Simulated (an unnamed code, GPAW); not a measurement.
# Polarisability and absorbance of two-dimensional MgBr2 (model structure), part 2 of 2

A sheet has no bulk dielectric constant, so the results for MgBr2 (model structure) are given per area. The structure is a model built here, which may or may not match a known phase. The cell is first relaxed with the unnamed code.

GPAW 26.7.0; DFT, PBE, plane-wave PAW (GPAW data sets), scalar-relativistic, RPA, optical limit.

So far: Set-up; Relaxation.

**3. Ground state**

The self-consistent density comes first; it also tells whether there is a gap, which decides the occupations and the need for a Drude term.

This step: DFT, PBE, plane-wave PAW (GPAW data sets), scalar-relativistic, ground state (GPAW 26.7.0).

The cell differs from the one that the last finished run ended in (c 29.846 → 19.009 Å).

File gs.py:

```python
from ase import Atoms
from ase.dft.bandgap import bandgap
from gpaw import GPAW, PW, FermiDirac

atoms = Atoms(['Br', 'Br', 'Mg'],
              cell=[[3.884186677604, 0.000000002893, 0.000000000000],
                    [1.942093336296, 3.363804337293, 0.000000000000],
                    [0.000000000000, 0.000000000000, 19.008777510000]],
              scaled_positions=[[0.666666666667, 0.666666666667, 0.420724034500],
                                [0.333333333333, 0.333333333333, 0.579275965500],
                                [1.000000000000, 0.000000000000, 0.500000000000]],
              pbc=[True, True, False])
atoms.calc = GPAW(mode=PW(500), xc='PBE', kpts={'size': (7, 7, 1), 'gamma': True},
                  occupations=FermiDirac(0.05), maxiter=150, txt='gs.txt')
print('energy (eV)', atoms.get_potential_energy())
print('Fermi level (eV)', atoms.calc.get_fermi_level())
print('valence electrons', atoms.calc.get_number_of_electrons())
print('gap (eV)', bandgap(atoms.calc, output=None)[0])
print('direct gap (eV)', bandgap(atoms.calc, direct=True, output=None)[0])
atoms.calc.write('gs.gpw')
```

Started as:

```
OMP_NUM_THREADS=1 python gs.py
```

Numbers of over 12 decimals in the logs are rounded to 6 here.

The program printed:

```text
__  _  _
 | _ |_)|_||  |
 |__||  | ||/\| - 26.7.0

Versions:
  Python: 3.12.14
  ASE:    3.29.0
  Numpy:  2.5.5
  Scipy:  1.18.1
  Libxc:  7.0.0

Input parameters:
  mode=PW(ecut=500.0),
  kpts=MonkhorstPack(size=(7, 7, 1), gamma=True),
  maxiter=150,
  occupations=Occupations(name='fermi-dirac', width=0.05, fixmagmom=False),
  xc=XC(name='PBE')

Diagonalizing LCAO Hamiltonian
Converting LCAO to pw mode

        Br

            Mg
              Br

Atoms  # Å, Bohr magnetons
|   | symbol |        x |        y |         z |    initial magnetic moments |
| 0 |     Br | 3.884187 | 2.242536 |  7.997450 | ( 0.0000,  0.0000,  0.0000) |
| 1 |     Br | 1.942093 | 1.121268 | 11.011328 | ( 0.0000,  0.0000,  0.0000) |
| 2 |     Mg | 3.884187 | 0.000000 |  9.504389 | ( 0.0000,  0.0000,  0.0000) |

Unit cell  # Å
| periodic |        x |        y |         z |   lengths |    angles |
|      yes | 3.884187 | 0.000000 |  0.000000 |  3.884187 | 90.000000 |
|      yes | 1.942093 | 3.363804 |  0.000000 |  3.884187 | 90.000000 |
|       no | 0.000000 | 0.000000 | 19.008778 | 19.008778 | 60.000000 |

Number of symmetries: 12
Symmetry operations  # r_c * U_cc + t_c -> r_c
|    | kind |            matrix            |
|  0 |  C2  |  1, 0, 0,  1,-1, 0,  0, 0,-1 |
|  1 |  E   |  1, 0, 0,  0, 1, 0,  0, 0, 1 |
|  2 |  S6  |  1,-1, 0,  1, 0, 0,  0, 0,-1 |
|  3 |  σ   |  1,-1, 0,  0,-1, 0,  0, 0, 1 |
|  4 |  σ   |  0, 1, 0,  1, 0, 0,  0, 0, 1 |
|  5 |  S6  |  0, 1, 0, -1, 1, 0,  0, 0,-1 |
|  6 |  C3  |  0,-1, 0,  1,-1, 0,  0, 0, 1 |
|  7 |  C2  |  0,-1, 0, -1, 0, 0,  0, 0,-1 |
|  8 |  C2  | -1, 1, 0,  0, 1, 0,  0, 0,-1 |
|  9 |  C3  | -1, 1, 0, -1, 0, 0,  0, 0, 1 |
| 10 |  i   | -1, 0, 0,  0,-1, 0,  0, 0,-1 |
| 11 |  σ   | -1, 0, 0, -1, 1, 0,  0, 0, 1 |

BZ-sampling:
  Number of BZ points: 49
  Number of IBZ points: 8

  Monkhorst-Pack size: [7, 7, 1]
  Monkhorst-Pack shift: [0, 0, 0]

K-points  # in reciprocal-cell coordinates
|   |                                coordinates |     weight |
| 0 | (  0.00000000,   0.00000000,   0.00000000) | 0.02040816 |
| 1 | (  0.14285714,   0.14285714,   0.00000000) | 0.12244898 |
| 2 | (  0.28571429,   0.14285714,   0.00000000) | 0.12244898 |
| 3 | (  0.28571429,   0.28571429,   0.00000000) | 0.12244898 |
| 4 | (  0.42857143,  -0.28571429,   0.00000000) | 0.12244898 |
| 5 | (  0.42857143,  -0.14285714,   0.00000000) | 0.12244898 |
| 6 | (  0.42857143,   0.28571429,   0.00000000) | 0.24489796 |
| 7 | (  0.42857143,   0.42857143,   0.00000000) | 0.12244898 |

Plane wave coefficients: 6341
Cutoff: 500.0 eV

Spin-components: 1 (collinear spins)
Bands:           16
Projectors:      15
Spin-degeneracy: 2
Datatype:        complex128

Parallelization:
  kpt:    1
  domain: 1
  band:   1

Density:
  Valence electrons: 24.0
  Components: 1
  Grid points: [ 21  21 100]
  Charge: 0.0  # |e|

Potential:
  Grid points: [ 21  21 100]

species:
  Br:
    name:    Bromine
    id:
    Z:       35.0
    valence: 7
    core:    28
    charge:  0.0  # [|e|]
    compensation charges:
      type: gauss
      rc: 0.35  # [Å]
      lmax: 2
    cutoffs:
      filter: 1.98  # [Å]
      core: 2.38  # [Å]
    projectors
    | kind |    occ | energy [eV] | rcut [Å] |
    |   4s |  2.000 |     -20.121 |    1.111 |
    |   4p |  5.000 |      -7.861 |    1.111 |
    |    s |        |       7.091 |    1.111 |
    |    p |        |      19.351 |    1.111 |
    |    d |        |       0.000 |    1.111 |

    Using partial waves for Br as LCAO basis

  Mg:
    name:    Magnesium
    id:
    Z:       12.0
    valence: 10
    core:    2
    charge:  0.0  # [|e|]
    compensation charges:
      type: gauss
      rc: 0.33  # [Å]
      lmax: 2
    cutoffs:
      filter: 1.86  # [Å]
      core: 0.54  # [Å]
    projectors
    | kind |    occ | energy [eV] | rcut [Å] |
    |   2s |  2.000 |     -79.840 |    1.090 |
    |   3s |  2.000 |      -4.705 |    1.090 |
    |   2p |  6.000 |     -46.613 |    1.085 |
    |   3p |  0.000 |      -1.330 |    1.085 |
    |    d |        |       0.000 |    1.037 |

    Using partial waves for Mg as LCAO basis

Reference energy: -147254.140347  # eV

eigensolver:
  PPCG
  Converge bands: occupied
  niter=2

density mixing:
  MSR1-Mixer
  Pratt-step length: 0.05
  Maximum mixing coefficient: 0.75
  Old densities: 10
  SVD Regularization: 0.005
  Good broyden scale: 1.0
  Trust region scale: 1.0
  Backstep threshold: 4.0
  History deletion threshold: 6.0
  Fourier metric: weight=20.0, sigma=0.015

occupation numbers:
  Fermi-Dirac:
    width: 0.0500  # eV

poisson solver:
  ecut: 4000.0  # eV

xc functional:
  name: PBE with 2 nearest neighbor stencil

convergence criteria:
- Maximum [total energy] change in last 3 cyles: 0.0005 eV / valence electron
- Maximum integral of absolute [dens]ity change: 0.0001 electrons / valence electron
- Maximum integral of absolute [eigenst]ate change: 4e-08 eV^2 / valence electron
maximum number of iterations: 150

SCF iterations
|iter     |      energy | eigst |  dens |
|iter:   1||   -9.551705 | -0.05 |       |
|iter:   2||   -9.517776 | -1.75 | -1.30 |
|iter:   3||   -9.384928 | -1.20 | -1.33 |
|iter:   4||   -9.382187 | -1.77 | -1.87 |
|iter:   5||   -9.380593c| -2.42 | -2.21 |
|iter:   6||   -9.381157c| -3.18 | -2.56 |
|iter:   7||   -9.381180c| -3.69 | -3.39 |
|iter:   8||   -9.381186c| -4.02 | -3.92 |
|iter:   9||   -9.381188c| -4.38 | -4.47c|
|iter:  10||   -9.381189c| -4.72 | -5.22c|
|iter:  11||   -9.381190c| -5.13 | -5.46c|
|iter:  12||   -9.381190c| -5.88 | -5.08c|
|iter:  13||   -9.381190c| -6.21 | -5.82c|
|iter:  14||   -9.381190c| -6.53 | -5.89c|
|iter:  15||   -9.381190c| -6.87 | -5.88c|
|iter:  16||   -9.381190c| -7.28 | -6.20c|
|iter:  17||   -9.381190c| -7.56c| -6.63c|

Converged in 17 steps
Energy contributions relative to reference atoms: (reference = -147254.140347)

Energy contributions:
  Kinetic:          10.749937
  Coulomb:         -10.137482
  Zero:             -0.055002
  External:          0.000000
  Xc:               -9.938643
  Entropy:          -0.000000
  Spinorbit:         0.000000
  ----------------------------
  Free energy:      -9.381190
  Extrapolated:     -9.381190

dipole moment: (2.788532, -4.829900, -0.000029)  # |e|*Ang

Fermi level: -2.241
Eigenvalues  # (at kpt = [0.000, 0.000, 0.000])
| band index |      eig [eV] | occ [0-2] |
|          0 |       -79.069 |     2.000 |
|        ... |               |           |
|          4 |       -18.166 |     2.000 |
|          5 |       -17.673 |     2.000 |
|          6 |        -7.407 |     2.000 |
|          7 |        -5.116 |     2.000 |
|          8 |        -5.031 |     2.000 |
|          9 |        -5.031 |     2.000 |
|         10 |        -4.717 |     2.000 |
|         11 |        -4.717 |     2.000 |
|         12 |         0.057 |     0.000 |
|         13 |         1.310 |     0.000 |
|         14 |         2.445 |     0.000 |
|         15 |         2.450 |     0.000 |

Gap: 4.774 eV
Transition (v -> c):
  (s=0, k=0, n=11, [0.00, 0.00, 0.00]) -> (s=0, k=0, n=12, [0.00, 0.00, 0.00])
No difference between direct/indirect transitions
vacuum-level: 2.710  # V

--- standard output ---
energy (eV) -9.381190
Fermi level (eV) -2.241050
valence electrons 24.0
gap (eV) 4.773725
direct gap (eV) 4.773725
```

This step gave:

```
energy                 : -9.381 eV
Fermi energy           : -2.241 eV
gap on the k-mesh      : 4.774 eV
direct gap on the mesh : 4.774 eV
electrons              : 24
```

There is a gap, 4.77 eV on this mesh (points off the mesh can give less), so no carriers' term is needed.

**4. Bands for the response**

At the fixed density, many empty bands are solved on the mesh of the response, since the spectrum sums over them.

This step: DFT, PBE, plane-wave PAW (GPAW data sets), scalar-relativistic, bands at fixed density (GPAW 26.7.0).

File nscf.py:

```python
from ase.dft.bandgap import bandgap
from gpaw import GPAW, FermiDirac

calc = GPAW('gs.gpw').fixed_density(kpts={'size': (17, 17, 1), 'gamma': True}, nbands=58, convergence={'bands': 52},
                                    occupations=FermiDirac(0.001), txt='nscf.txt')
print('gap (eV)', bandgap(calc, output=None)[0])
print('direct gap (eV)', bandgap(calc, direct=True, output=None)[0])
print('top band over the Fermi level (eV)', min(calc.get_eigenvalues(kpt=k)[51] for k in range(len(calc.get_ibz_k_points()))) - calc.get_fermi_level())
calc.write('full.gpw', mode='all')
```

Started as:

```
OMP_NUM_THREADS=1 python nscf.py
```

The program printed:

```text
Diagonalizing LCAO Hamiltonian
Converting LCAO to pw mode
convergence criteria:
- Maximum integral of absolute [eigenst]ate change: 4e-08 eV^2 / valence electron
maximum number of iterations: 150

SCF iterations
|iter     |      energy | eigst |  dens |
|iter:   1||             | +3.64 |       |
|iter:   2||             | +2.33 |       |
|iter:   3||             | +1.50 |       |
|iter:   4||             | +0.49 |       |
|iter:   5||             | -0.28 |       |
|iter:   6||             | -1.24 |       |
|iter:   7||             | -1.94 |       |
|iter:   8||             | -2.78 |       |
|iter:   9||             | -3.46 |       |
|iter:  10||             | -4.27 |       |
|iter:  11||             | -4.92 |       |
|iter:  12||             | -5.64 |       |
|iter:  13||             | -6.22 |       |
|iter:  14||             | -6.77 |       |
|iter:  15||             | -7.41c|       |
SCF steps: 15
  __  _  _
 | _ |_)|_||  |
 |__||  | ||/\| - 26.7.0

Versions:
  Python: 3.12.14
  ASE:    3.29.0
  Numpy:  2.5.5
  Scipy:  1.18.1
  Libxc:  7.0.0

Input parameters:
  mode=PW(ecut=500.0),
  convergence={'bands': 52},
  gpts=array([ 21,  21, 100]),
  kpts=MonkhorstPack(size=(17, 17, 1), gamma=True),
  maxiter=150,
  nbands=58,
  occupations=Occupations(name='fermi-dirac', width=0.001, fixmagmom=False),
  parallel={},
  xc=XC(name='PBE')

--- standard output ---
gap (eV) 4.773725
direct gap (eV) 4.773725
top band over the Fermi level (eV) 17.782312
```

**5. Dielectric function, RPA**

Local fields let the induced charge screen the field inside the cell, which as a rule lowers ε, most along directions where the density is uneven.

This step: DFT, PBE, plane-wave PAW (GPAW data sets), scalar-relativistic, RPA, optical limit (GPAW 26.7.0).

File df.py:

```python
from gpaw.response.df import DielectricFunction

df = DielectricFunction('full.gpw', frequencies={'type': 'nonlinear', 'domega0': 0.03, 'omega2': 8},
                        ecut=60,
                        eta=0.1,
                        nbands=52,
                        truncation='2D',
                        txt='df.txt')
for direction in ['x', 'z']:
    df.get_polarizability(xc='RPA', direction=direction, filename=f'df_{direction}.csv')
```

Started as:

```
OMP_NUM_THREADS=1 python df.py
```

The program printed:

```text
Using integrator: PointIntegrator
NonLinearFrequencyDescriptor(from 0.000 to 97.120 eV, 538 points)
Nonperiodic BCs:  [False False  True]
Using integrator: PointIntegrator
NonLinearFrequencyDescriptor(from 0.000 to 97.120 eV, 538 points)
Nonperiodic BCs:  [False False  True]

Calculating chi0 body with:
    Ground state adapter containing:
    Number of spins: 1
    Number of kpoints: 289
    Number of irreducible kpoints: 33
    Number of completely occupied states: 12
    Number of partially occupied states: 12

    Linear response parametrization:
    q_c: [0.0, 0.0, 0.0]
    Number of frequency points: 538
    Planewave cutoff: 60.0
    Number of bands: 52
    Number of planewaves: 283
    Broadening (eta): 0.1

Integrating chi0 body.

Symmetries of q_c:
    Direct symmetries (Uq -> q): 12
    Indirect symmetries (TUq -> q): 0
In total 12 allowed symmetries.

33 groups of equivalent kpoints. 88.581315% reduction.

Integral kind: spectral function

Calculating chi0 optical extensions with:
    Ground state adapter containing:
    Number of spins: 1
    Number of kpoints: 289
    Number of irreducible kpoints: 33
    Number of completely occupied states: 12
    Number of partially occupied states: 12

    Linear response parametrization:
    Number of frequency points: 538
    Planewave cutoff: 60.0
    Number of bands: 52
    Number of planewaves: 283
    Broadening (eta): 0.1
Integrating chi0 head and wings.

Symmetries of q_c:
    Direct symmetries (Uq -> q): 12
    Indirect symmetries (TUq -> q): 0
In total 12 allowed symmetries.

33 groups of equivalent kpoints. 88.581315% reduction.

Integral kind: spectral function wings
```

Numbers from this step:

| Property | Result |
| --- | --- |
| static polarisability along x | 1.101 Å |
| strongest absorbance peak | 7.267 eV |
| peak absorbance | 13.23 % |

Some rows of df_x.csv (energy; Re and Im without local fields; Re and Im with them):

```text
0.000000, 1.394943, 0.000000, 1.100750, 0.000000
0.460735, 1.399668, 0.002062, 1.104271, 0.001537
0.943989, 1.415055, 0.004343, 1.115742, 0.003238
1.451455, 1.443713, 0.007028, 1.137123, 0.005246
1.984998, 1.489897, 0.010430, 1.171630, 0.007801
2.546682, 1.560917, 0.015147, 1.224842, 0.011372
3.138794, 1.670641, 0.022571, 1.307513, 0.017077
3.763875, 1.850799, 0.037136, 1.444919, 0.028601
4.424758, 2.218198, 0.092682, 1.734705, 0.075317
5.124608, 2.412714, 0.675516, 1.834944, 0.595270
5.866977, 2.690549, 0.646865, 1.882119, 0.529402
6.655862, 3.632505, 3.331602, 2.647962, 2.003619
7.495775, 0.283820, 2.992262, 0.106504, 2.493966
8.391833, 0.597959, 2.595523, 0.289653, 1.625377
9.349861, -0.535014, 2.714833, -0.113281, 1.698926
10.376517, -1.977259, 1.956355, -0.632143, 2.132216
11.479449, -1.049841, 1.155463, -0.558064, 1.046563
12.667487, -0.870013, 0.882472, -0.408331, 0.677994
13.950874, -0.845947, 0.408009, -0.653358, 0.612613
```

The absorbance of the free sheet, E ∥ x has structure finer than the step of the table below, so its rows give means over 0.5 eV, whole bins alone (the curve runs from 0 to 15.0 eV). Peaks (eV: height): 7.27: 13.2, 9.22: 9.87, 10.31: 12.7, 13.25: 7.15.

Values under the direct gap are tails of Lorentzian lines. Table of absorbance of the free sheet, E ∥ x by photon energy; means over each step:

| photon energy (eV) | absorbance of the free sheet, E ∥ x (%) |
| --- | --- |
| 0.5 | 5.8e-4 |
| 1.0 | 0.00225 |
| 1.5 | 0.00529 |
| 2.0 | 0.0101 |
| 2.5 | 0.0177 |
| 3.0 | 0.0299 |
| 3.5 | 0.0512 |
| 4.0 | 0.0974 |
| 4.5 | 0.354 |
| 5.0 | 1.84 |
| 5.5 | 2.28 |
| 6.0 | 2.71 |
| 6.5 | 5.94 |
| 7.0 | 10.9 |
| 7.5 | 10.9 |
| 8.0 | 8.37 |
| 8.5 | 8.62 |
| 9.0 | 9.04 |
| 9.5 | 8.58 |
| 10.0 | 11.3 |
| 10.5 | 11.1 |
| 11.0 | 7.86 |
| 11.5 | 7.20 |
| 12.0 | 6.41 |
| 12.5 | 5.28 |
| 13.0 | 6.50 |
| 13.5 | 6.55 |
| 14.0 | 5.16 |
| 14.5 | 3.83 |

The Im polarisability per area has structure finer than the step of the table below, so its rows give means over 0.5 eV, whole bins alone (the curve runs from 0 to 15.0 eV). Peaks (eV: height): E ∥ x 7.27: 3.31, 10.31: 2.23; E ∥ z 14.68: 0.629.

Values under the direct gap are tails of Lorentzian lines. The Im polarisability per area by photon energy; means over each step:

| photon energy (eV) | E ∥ x (Å) | E ∥ z (Å) |
| --- | --- | --- |
| 0.5 | 0.00167 | 1.4e-4 |
| 1.0 | 0.00346 | 2.8e-4 |
| 1.5 | 0.00547 | 4.3e-4 |
| 2.0 | 0.00791 | 5.9e-4 |
| 2.5 | 0.0111 | 7.8e-4 |
| 3.0 | 0.0156 | 9.9e-4 |
| 3.5 | 0.0228 | 0.00127 |
| 4.0 | 0.0380 | 0.00166 |
| 4.5 | 0.122 | 0.00240 |
| 5.0 | 0.586 | 0.00722 |
| 5.5 | 0.667 | 0.0203 |
| 6.0 | 0.727 | 0.0282 |
| 6.5 | 1.53 | 0.0357 |
| 7.0 | 2.75 | 0.0316 |
| 7.5 | 2.60 | 0.0708 |
| 8.0 | 1.80 | 0.0764 |
| 8.5 | 1.75 | 0.0753 |
| 9.0 | 1.74 | 0.114 |
| 9.5 | 1.56 | 0.157 |
| 10.0 | 2.00 | 0.134 |
| 10.5 | 1.88 | 0.128 |
| 11.0 | 1.22 | 0.122 |
| 11.5 | 1.06 | 0.135 |
| 12.0 | 0.900 | 0.155 |
| 12.5 | 0.701 | 0.217 |
| 13.0 | 0.840 | 0.206 |
| 13.5 | 0.817 | 0.293 |
| 14.0 | 0.613 | 0.415 |
| 14.5 | 0.432 | 0.567 |

The Re polarisability per area by photon energy:

| photon energy (eV) | E ∥ x (Å) | E ∥ z (Å) |
| --- | --- | --- |
| 0.0 | 1.10 | 0.326 |
| 0.5 | 1.10 | 0.327 |
| 1.0 | 1.12 | 0.328 |
| 1.5 | 1.14 | 0.329 |
| 2.0 | 1.17 | 0.332 |
| 2.5 | 1.22 | 0.335 |
| 3.0 | 1.29 | 0.340 |
| 3.5 | 1.38 | 0.345 |
| 4.0 | 1.52 | 0.353 |
| 4.5 | 1.79 | 0.362 |
| 5.0 | 1.84 | 0.378 |
| 5.5 | 1.92 | 0.385 |
| 6.0 | 2.22 | 0.389 |
| 6.5 | 2.69 | 0.394 |
| 7.0 | 1.90 | 0.420 |
| 7.5 | 0.108 | 0.436 |
| 8.0 | 0.176 | 0.424 |
| 8.5 | 0.481 | 0.430 |
| 9.0 | 0.195 | 0.487 |
| 9.5 | 0.0570 | 0.422 |
| 10.0 | 0.183 | 0.421 |
| 10.5 | -0.796 | 0.409 |
| 11.0 | -0.810 | 0.457 |
| 11.5 | -0.559 | 0.471 |
| 12.0 | -0.668 | 0.497 |
| 12.5 | -0.529 | 0.544 |
| 13.0 | -0.418 | 0.563 |
| 13.5 | -0.647 | 0.611 |
| 14.0 | -0.646 | 0.622 |
| 14.5 | -0.528 | 0.502 |

**6. Results**

```
static polarisability along x : 1.10 Å
strongest absorbance peak     : 7.27 eV
peak absorbance               : 13.2 %
```

**Reading.** At this level (PBE, RPA) the MgBr2 sheet has a static in-plane polarisability of 1.10 Å and absorbs 0.0 % of green light at normal incidence. In the base run the highest peak of the absorbance is 13.2 % of normally incident light, at 7.27 eV (E ∥ x, up to 15 eV). On the mesh the gap is 4.77 eV and the least direct gap 4.77 eV. Excitons and phonon-assisted transitions are missing; PBE gaps are as a rule too small, which pulls the onset down and the polarisability up. The sum runs over mesh points, so small or evenly spaced maxima can still be ripples of the mesh. GPAW gives the polarisability directly, with the Coulomb interaction cut off across the sheet. The mesh misses the corner K of the hexagonal zone, so gaps read from it can be too wide where band edges lie there.

[Machine, clock and banner lines and Python warnings are left out of the logs.]

[Logs are printed without paths, hosts, clocks, repeated set-up lines and the standing remarks that a program may print on its own settings, such as how far it seeks lower states.]

[Hosts, paths, dates, database ids (printed as entryN), source tags and the programs' standing remarks are cut or masked in the printed files.]
